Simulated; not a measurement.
**Levels of theory for the phonons of NaB (Fm-3m)**

Aim: how much do the phonons of NaB (Fm-3m) hang on the functional and the potentials, and what does each cost?

Program: an electronic-structure code. Level of theory: DFT PBEsol, scalar-relativistic, plane waves, PAW, in the first sound run; inputs show where later runs differ. Results are calculated unless marked as measured.

### 1. The structure

Symmetry: Fm-3m, No. 225, cubic system. The conventional cell has a = 5.368 Å, b = 5.368 Å, c = 5.368 Å, α = 90.00°, β = 90.00°, γ = 90.00°. Nearest to Na lie 6 B at 2.68 Å. Nearest to B lie 6 Na at 2.68 Å. Farther neighbours are not listed.

### 2. Relaxation

The cell and atoms are relaxed, since residual forces and stress would shift the frequencies.

input.yaml

```yaml
crystal:
  lattice:
    - [0.0, 2.683869, 2.683869]
    - [2.683869, 0.0, 2.683869]
    - [2.683869, 2.683869, 0.0]
  atoms:
    - { symbol: Na, position: [0.0, 0.0, 0.0] }
    - { symbol: B, position: [0.5, 0.5, 0.5] }
kpoints:
  mp_grid: { grid: [12, 12, 12] }
hamiltonian:
  xc: pbesol
scf:
  occupations: { method: gaussian, width: 0.1 }
output:
  forces: true
  stress: true
  eigenvalues: true
relax:
  adjacent_minimum: "off"
  f_tol: 0.005
  max_steps: 80
  cell: { stress_tol: 0.05 }
```

Command:

```console
dft run input.yaml --threads 4 --pin off --max-ram 7168MiB --backend cpu --events-out ev --progress --plain --runs-dir out
```

Numbers of over 12 decimals in the logs are rounded to 6 here.

Log:

```text
Engine: dft, aarch64-unknown-linux-gnu
Pseudopotentials: kind: paw
Pseudopotential: Na, paw, valence charge 9, recommended cutoff 420 eV (normal), Na.paw
Pseudopotential: B, paw, valence charge 3, recommended cutoff 420 eV (normal), B.paw
Functional definition: PBEsol
  exchange = pbesol_x
  correlation = pbesol_c
Crystal: 2 atoms, lattice volume = 38.665 Å³
Basis set: ecut = 420 eV, 749 PW (Γ), exchange–correlation on 54×54×54 points (8 copies of the dense FFT grid, shifted against one another)
Bands: 10, of which v1, the nominal top of the filled ones, is band 6 counted from 1 (5 counted from 0)
Symmetry: 48 space group operations
Space group: Fm-3m (ITA 225), of the structure as read, at distance tolerance 3.4e-5 Å
k-points: 72 of 1728
Non-local potential: Na, projectors of the file, l = 0: 3, l = 1: 2, l = 2: 1
Non-local potential: B, projectors of the file, l = 0: 2, l = 1: 2, l = 2: 1
PAW form: soft (Blöchl's): semilocal exchange-correlation on the pseudo side does not see the compensation charge
PAW frozen core: Na, regenerated for the run's functional, and the local potential with it (the file was generated under x = pbe(κ = 0.804, μ = 0.219515), c = pbe(β = 0.066725))
PAW frozen core: B, regenerated for the run's functional, and the local potential with it (the file was generated under x = pbe(κ = 0.804, μ = 0.219515), c = pbe(β = 0.066725))
PAW one-centre angular grid: Na, 110 points (default); XC on 64 Gauss nodes
PAW one-centre angular grid: B, 110 points (default); XC on 64 Gauss nodes
Initial density: superposition of atomic densities (neutral atoms: chi_scale 0, normalization atom), corrected by the library's trained network
Initial wavefunctions: pseudopotential atomic-orbital guess
Functional: x = pbesol(κ = 0.804, μ = 0.123457), c = pbesol(β = 0.046)
SCF iter   1: F=—  HF=-1624.678399 eV  |F-HF|=—  |Δ(HF+E_count)|=         —  Δρ=3.02e-3  dr2=2.25e-3  ethr=1.77e-3  ⟨swp⟩=5.2  Hψ=3966  notcnv=0
preconditioner: auto → none  [metal: Δε(μ)=0.057 eV  Ē_g=7.874 eV  σ=0.100 eV  W_gap=0.30  n_scr=8 (ndim 8)  ℏωp=11.9 eV  f_vac=0.000  D(μ)=1.06/eV (n_scr^D=8)  sad-step TF]
SCF iter   2: F=—  HF=-1624.676753 eV  |F-HF|=—  |Δ(HF+E_count)|=   1.65e-3  Δρ=9.53e-4  dr2=3.29e-4  ethr=1.87e-5  ⟨swp⟩=2.3  Hψ=1701  notcnv=0
SCF iter   3: F=—  HF=-1624.676631 eV  |F-HF|=—  |Δ(HF+E_count)|=   1.22e-4  Δρ=2.33e-4  dr2=1.79e-5  ethr=2.75e-6  ⟨swp⟩=2.0  Hψ=1104  notcnv=0
SCF iter   4: F=—  HF=-1624.676627 eV  |F-HF|=—  |Δ(HF+E_count)|=   4.50e-6  Δρ=1.52e-4  dr2=1.06e-5  ethr=1.49e-7  ⟨swp⟩=2.0  Hψ=1138  notcnv=0
SCF iter   5: F=—  HF=-1624.676622 eV  |F-HF|=—  |Δ(HF+E_count)|=   4.36e-6  Δρ=5.74e-5  dr2=1.41e-6  ethr=8.84e-8  ⟨swp⟩=1.8  Hψ=794  notcnv=0
SCF iter   6: F=-1624.676622 eV  HF=-1624.676622 eV  |F-HF|=4.83e-10  |Δ(HF+E_count)|=   7.03e-7  Δρ=1.83e-6  dr2=1.37e-9  ethr=8.33e-10  ⟨swp⟩=3.3  Hψ=2838  notcnv=0
SCF 1 converged in 6 iterations: F = -1624.676622 eV  dr2 = 1.37e-9
  greatest PAW one-centre occupation: 0.999 electrons in one spin orbital (limit 2), on the Na atom at site 0 (counted from 0), in its partial waves of l = 0
relax step   1: F+E_penalty+E_count = -1624.67662161 eV  Δ(F+E_penalty+E_count) = +0.000e0 eV  max|allowed force component| = 1.693e-30 eV/Å  Δτ_max = 0.0000 Å  P = -0.943 GPa  Ω = 38.665 Å³  (6 SCF iters, dr2 threshold 1.00e-7 eV, accepted)
Crystal: 2 atoms, lattice volume = 37.541 Å³
Basis set: ecut = 420 eV, 725 PW (Γ), exchange–correlation on 54×54×54 points (8 copies of the dense FFT grid, shifted against one another)
Initial density: handed on by an earlier stage of this run
Initial wavefunctions: those handed on with the density
iter 1 solved again at ethr=4.25e-7 eV; its pass at ethr=3.10e-3 eV (dr2=5.10e-5 eV) is discarded
SCF iter   1: F=—  HF=-1624.680797 eV  |F-HF|=—  |Δ(HF+E_count)|=         —  Δρ=3.27e-4  dr2=4.54e-5  ethr=4.25e-7  ⟨swp⟩=2.0  Hψ=5528  notcnv=0
preconditioner: auto → none  [metal: Δε(μ)=0.057 eV  Ē_g=7.989 eV  σ=0.100 eV  W_gap=0.30  n_scr=8 (ndim 8)  ℏωp=12.1 eV  f_vac=0.000  D(μ)=1.13/eV (n_scr^D=8)]
SCF iter   2: F=—  HF=-1624.680770 eV  |F-HF|=—  |Δ(HF+E_count)|=   2.69e-5  Δρ=1.06e-4  dr2=2.31e-6  ethr=3.78e-7  ⟨swp⟩=1.8  Hψ=836  notcnv=0
SCF iter   3: F=-1624.680768 eV  HF=-1624.680768 eV  |F-HF|=2.57e-8  |Δ(HF+E_count)|=   1.28e-6  Δρ=3.09e-5  dr2=1.07e-7  ethr=1.67e-9  ⟨swp⟩=5.8  Hψ=3500  notcnv=0
SCF 2 converged in 3 iterations: F = -1624.680768 eV  dr2 = 1.07e-7
relax step   2: F+E_penalty+E_count = -1624.68076839 eV  Δ(F+E_penalty+E_count) = -4.147e-3 eV  max|allowed force component| = 1.512e-30 eV/Å  Δτ_max = 0.0000 Å  P = -0.158 GPa  Ω = 37.541 Å³  energy of the carried Pulay correction = +2.189e-4 eV  (3 SCF iters, dr2 threshold 2.00e-7 eV, accepted)
Crystal: 2 atoms, lattice volume = 37.323 Å³
iter 1 solved again at ethr=2.72e-8 eV; its pass at ethr=3.10e-3 eV (dr2=3.27e-6 eV) is discarded
SCF iter   1: F=—  HF=-1624.680921 eV  |F-HF|=—  |Δ(HF+E_count)|=         —  Δρ=8.80e-5  dr2=2.36e-6  ethr=2.72e-8  ⟨swp⟩=2.0  Hψ=5157  notcnv=0
preconditioner: auto → none  [metal: Δε(μ)=0.057 eV  Ē_g=8.012 eV  σ=0.100 eV  W_gap=0.30  n_scr=8 (ndim 8)  ℏωp=12.2 eV  f_vac=0.000  D(μ)=1.15/eV (n_scr^D=8)]
SCF iter   2: F=—  HF=-1624.680913 eV  |F-HF|=—  |Δ(HF+E_count)|=   7.28e-6  Δρ=3.63e-5  dr2=2.00e-7  ethr=1.96e-8  ⟨swp⟩=1.8  Hψ=828  notcnv=0
SCF iter   3: F=-1624.680913 eV  HF=-1624.680913 eV  |F-HF|=1.37e-9  |Δ(HF+E_count)|=   7.43e-8  Δρ=9.62e-6  dr2=1.10e-8  ethr=5.18e-10  ⟨swp⟩=5.0  Hψ=3327  notcnv=0
SCF 3 converged in 3 iterations: F = -1624.680913 eV  dr2 = 1.10e-8
relax step   3: F+E_penalty+E_count = -1624.68091321 eV  Δ(F+E_penalty+E_count) = -1.448e-4 eV  max|allowed force component| = 2.367e-30 eV/Å  Δτ_max = 0.0000 Å  P = +0.009 GPa  Ω = 37.323 Å³  energy of the carried Pulay correction = +2.620e-4 eV  (3 SCF iters, dr2 threshold 6.22e-8 eV, accepted)
Initial wavefunctions: pseudopotential atomic-orbital guess (no wavefunctions were taken with the density)
iter 1 solved again at ethr=2.86e-7 eV; its pass at ethr=3.10e-3 eV (dr2=3.43e-5 eV) is discarded
SCF iter   1: F=—  HF=-1624.680695 eV  |F-HF|=—  |Δ(HF+E_count)|=         —  Δρ=2.11e-5  dr2=2.50e-8  ethr=2.86e-7  ⟨swp⟩=3.0  Hψ=5970  notcnv=0
eigensolver tolerance schedule: the retry pair's looser diagonalisation over-reported the residual by 1371.70 of it (diagonalisation noise at 0.14 of the residual, at the tolerance the schedule requests for it); recorded, not acted on — ethr = c·dr2/N_el stays at c = 1.0e-1
SCF iter   2: F=—  HF=-1624.680689 eV  |F-HF|=—  |Δ(HF+E_count)|=   6.30e-6  Δρ=1.04e-5  dr2=5.83e-9  ethr=2.08e-10  ⟨swp⟩=2.2  Hψ=1141  notcnv=0
SCF iter   3: F=—  HF=-1624.680689 eV  |F-HF|=—  |Δ(HF+E_count)|=   4.37e-8  Δρ=1.13e-6  dr2=9.09e-11  ethr=4.86e-11  ⟨swp⟩=2.3  Hψ=950  notcnv=0
SCF iter   4: F=-1624.680689 eV  HF=-1624.680689 eV  |F-HF|=9.09e-13  |Δ(HF+E_count)|=  5.13e-10  Δρ=7.60e-8  dr2=9.94e-13  ethr=1.00e-12  ⟨swp⟩=6.1  Hψ=3027  notcnv=0
SCF 4 converged in 4 iterations: F = -1624.680689 eV  dr2 = 9.94e-13
relax step   4: F+E_penalty+E_count = -1624.68068870 eV  Δ(F+E_penalty+E_count) = +2.245e-4 eV  max|allowed force component| = 6.705e-30 eV/Å  Δτ_max = 0.0000 Å  P = +0.002 GPa  Ω = 37.323 Å³  stress off target by 2.12e-3 GPa  SCF on the basis re-selected at this cell (its energy is not comparable with the rows above)  (4 SCF iters)
basis re-selected at this cell: Δ(F+E_penalty+E_count) = +2.245e-4 eV, ΔP = -0.007 GPa vs the last step (what re-selecting the basis moved, of the pressure what is left beyond the Pulay correction that the steps carried, after the strain that the cell walked since its last selection, with what the two solves' SCF thresholds leave and, on support functions, any second-order correction that the steps lacked; it is no m [...]
SCF converged after 4 iterations
Free energy (F): -1624.680689 eV
Harris-Foulkes:  -1624.680689 eV  (|F-HF|=9.09e-13)
Internal energy: -1624.674929 eV  (E = F + TS)
E sigma→0 (E₀):  -1624.677809 eV
Entropy (-TS):   -0.005760 eV (-2.880 meV/atom)
Fermi energy:    2.879162 eV
--- Per-component energies (eV) ---
  E_band       = -216.930241
  E_kinetic    = 155.891220
  E_local      = -1374.909767  (includes V_loc(G=0)·N_el)
  E_nonlocal   = 131.887304
  E_hartree    = 496.437862
  E_xc         = -65.644927
  E_vxc        = -81.598780  (∫ρ·V_xc dr)
  E_paw        = -328.508554  (= ΣΔE_a)
  E_vpaw       = -41.075885  (= ΣTr[D̂ρ^β])
  E_aug_tail   = -0.000041  (compensation charges beyond the density's cutoff)
  E_ewald      = -639.897431
  E_core_change = 0.069405  (= ΣΔE_core)
  E_smearing   = -0.005760  (= −TS)
  E_closure    = 0.000000  (closes the sum)
  Σ components = -1624.680689   (vs F -1624.680689, Δ=0.00e0)
--- Forces (eV/Å), atoms counted from 1 ---
  atom   1  Na    -0.00000000     0.00000000    -0.00000000
  atom   2  B      0.00000000     0.00000000     0.00000000
  max |Σ_I F_I| component: 1.18e-29 eV/Å
--- Stress (GPa, compression-positive) ---
        0.002121       0.000000       0.000000
        0.000000       0.002121       0.000000
        0.000000       0.000000       0.002121
  P = ⅓ Tr σ = 0.0021 GPa (0.021 kbar)
--- Band table (eV; the first three rows and the last of 72) ---
  k-point 0: bands = ["-47.8939", "-19.9813", "-19.9813", "-19.9813", "-4.3871", "5.3619", "5.3619", "5.3619", "10.6505", "13.1471"]
  k-point 1: bands = ["-47.8938", "-19.9847", "-19.9817", "-19.9817", "-4.2993", "5.0282", "5.3102", "5.3102", "10.8378", "12.6327"]
  k-point 2: bands = ["-47.8934", "-19.9937", "-19.9826", "-19.9826", "-4.0415", "4.1930", "5.1761", "5.1761", "10.9915", "12.2933"]
  k-point 71: bands = ["-47.8910", "-20.0113", "-20.0113", "-19.9987", "-1.7163", "2.2905", "2.2905", "3.3625", "11.6554", "12.1297"]
--- Relaxed structure (3 steps of the walk, 3 accepted, 1 SCFs on fresh bases) ---
  F+E_penalty+E_count = -1624.68068870 eV   max|allowed force component| = 6.705e-30 eV/Å   (the final SCF, on the basis selected at the relaxed cell)
  cell:  # Å, volume = 37.3227 Å³
    - [0, 2.652453, 2.652453]
    - [2.652453, 0, 2.652453]
    - [2.652453, 2.652453, 0]
  atoms:
    - { symbol: Na, position: [0, 0, 0] }
    - { symbol: B, position: [0.500000, 0.500000, 0.500000] }
```

It took 2.3 s on 4 threads of Arm Neoverse V1, shared host; peak memory 0.32 GiB.

Step by step:

```csv
step,energy less that of the first step (eV),largest force component (eV/Å),pressure (GPa),volume (Å³)
1,0.0000,0.0000,-0.94,38.66
2,-0.0041,0.0000,-0.16,37.54
3,-0.0043,0.0000,0.01,37.32
4*,-0.0041,0.0000,0.00,37.32
```

Relaxation steps marked * repeat the geometry before them on a plane-wave basis chosen anew for their cell, so energy and pressure can jump there.

Forces are held to the 48 operations that the run works with; a distortion that breaks them can't arise in this run.

```csv
"conventional cell, symmetrised",before,after,change
a (Å),5.368,5.305,-1.2 %
b (Å),5.368,5.305,-1.2 %
c (Å),5.368,5.305,-1.2 %
volume (Å³/atom),19.33,18.66,-3.5 %
```

The relaxed structure:

```cif
data_structure
_symmetry_space_group_name_H-M 'P 1'
_symmetry_Int_Tables_number 1
_cell_length_a 3.7511
_cell_length_b 3.7511
_cell_length_c 3.7511
_cell_angle_alpha 60.000
_cell_angle_beta 60.000
_cell_angle_gamma 60.000
_cell_volume 37.32
loop_
_atom_site_label
_atom_site_type_symbol
_atom_site_fract_x
_atom_site_fract_y
_atom_site_fract_z
_atom_site_occupancy
Na1 Na 0.00000 0.00000 0.00000 1
B2 B 0.50000 0.50000 0.50000 1
```

Numbers from this step:

```yaml
pressure: 0.002121 GPa
volume_per_atom: 18.66 Å³
gap_on_the_k_mesh: 0 eV
```

In this step the volume went from 19.33 to 18.66 Å³/atom.

### 3. Tight relaxation

Phonons need a cell at rest on their own settings, so the relaxation is repeated with tight tolerances on forces and stress on the k mesh and occupations of the first response run.

input.yaml, the sections that differ from step 2:

```yaml
crystal:
  lattice:
    - [0.0, 2.6524525875, 2.6524525875]
    - [2.6524525875, 0.0, 2.6524525875]
    - [2.6524525875, 2.6524525875, 0.0]
  atoms:
    - { symbol: Na, position: [0.0, 0.0, 0.0] }
    - { symbol: B, position: [0.5, 0.5, 0.5] }
scf:
  occupations: { method: methfessel_paxton, width: 0.15 }
relax:
  adjacent_minimum: "off"
  f_tol: 0.001
  max_steps: 60
  cell: { stress_tol: 0.01 }
# kpoints, hamiltonian, output: as in step 2
```

Log:

```text
[...]
Crystal: 2 atoms, lattice volume = 37.323 Å³
Basis set: ecut = 420 eV, 725 PW (Γ), exchange–correlation on 54×54×54 points (8 copies of the dense FFT grid, shifted against one another)
Bands: 10, of which v1, the nominal top of the filled ones, is band 6 counted from 1 (5 counted from 0)
Symmetry: 48 space group operations
[...]
k-points: 72 of 1728
[...]
P = ⅓ Tr σ = -0.0044 GPa (-0.044 kbar)
--- Band table (eV; the first three rows and the last of 72) ---
[...]
--- Relaxed structure (1 steps of the walk, 1 accepted, 1 SCFs on fresh bases) ---
[...]
cell:  # Å, volume = 37.3227 Å³
    - [0.0, 2.6524525875, 2.6524525875]
    - [2.6524525875, 0.0, 2.6524525875]
    - [2.6524525875, 2.6524525875, 0.0]
  atoms:
    - { symbol: Na, position: [0.0, 0.0, 0.0] }
    - { symbol: B, position: [0.5, 0.5, 0.5] }
[key lines of the parts left out:]
SCF converged after 5 iterations
Free energy (F): -1624.678184 eV
Fermi energy:    2.880953 eV
```

Wall time 1.3 s (4 threads); peak memory 0.31 GiB; 4.4 s of CPU time.

Little changed from the start: no atom moved by 0.005 Å and no cell edge by 0.1 %.

This step gave:

```yaml
pressure: -0.004366 GPa
```

The forces vanish by symmetry and the pressure is -0.004 GPa, within the tolerances set. The cell now holds 18.66 Å³/atom.

(Part 1 of 3 ends here.)

[Logs are printed without paths, hosts, clocks, repeated set-up lines and the standing remarks that a program may print on its own settings, such as how far it seeks lower states.]

[Hosts, paths, dates, database ids (printed as entryN), source tags and the programs' standing remarks are cut or masked in the printed files.]
